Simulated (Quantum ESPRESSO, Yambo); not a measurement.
In doubt: a PseudoDojo file used here is known to give poor structures and forces, which bears on pressures, cells, forces and phonons.

Four G0W0 runs on Cu2O (Cuprite).

The database entry behind the starting cell differs from later determinations by our own check (0.1 to 0.3 % short, probably kX units), so it need not match the best structure at ambient conditions.

```xyz
6
Lattice="4.2600 0.0000 0.0000 0.0000 4.2600 0.0000 0.0000 0.0000 4.2600" Properties=species:S:1:pos:R:3 pbc="T T T"
Cu    1.0650    1.0650    1.0650
Cu    1.0650    3.1950    3.1950
Cu    3.1950    3.1950    1.0650
Cu    3.1950    1.0650    3.1950
O     0.0000    0.0000    0.0000
O     2.1300    2.1300    2.1300
```

The cell and positions come from the Crystallography Open Database and are kept as given unless a step says otherwise.

Program: Yambo 5.3.0; LDA start, 4×4×4 mesh, Godby-Needs plasmon pole.

```csv
bands,screening cutoff (eV),gap on the mesh (eV)
125,122.5,1.349
366,122.5,1.360
125,204.1,1.369
```

Question: If the two steps added up, what gap would 366 bands at 204.1 eV give? Do they add up?

From the first row, the second adds +0.011 eV and the third +0.020 eV, so the sum predicts 1.349 +0.011 +0.020 = 1.380 eV. The run gave 1.380 eV, +0.000 eV from that. The steps nearly add up here.

Limits: not at the basis limit; d shell near the gap, gap tends to lie low; coarse k mesh.

Wall times in the study that this comes from, which may hold more runs than are used here (LDA, Cu2O, 6 atoms, cutoff 76 Ry), on shared hosts:

| program | run | k-mesh | bands | hardware | wall time |
| --- | --- | --- | --- | --- | --- |
| Quantum ESPRESSO's pw.x | SCF | 6×6×6 | – | 8 MPI ranks of Arm Neoverse V2 | 16 s |
| Quantum ESPRESSO's pw.x | states at fixed density | 4×4×4 | 366 | 8 MPI ranks of Arm Neoverse V2 | 47 s |

Each time is that of one step. Some steps read the files of earlier runs, which need not all be listed here.

[Paths, hosts, dates, memory and timing lines, banners, echoed tables and standing remarks are left out of the program output.]

[Logs are printed without paths, hosts, clocks, repeated set-up lines and the standing remarks that a program may print on its own settings, such as how far it seeks lower states.]

[Runs of the session that timed out or met a known fault of the program may be left out.]

[Hosts, paths, dates, database ids (printed as entryN), source tags and the programs' standing remarks are cut or masked in the printed files.]

[This study's Quantum ESPRESSO runs used version 7.5.]
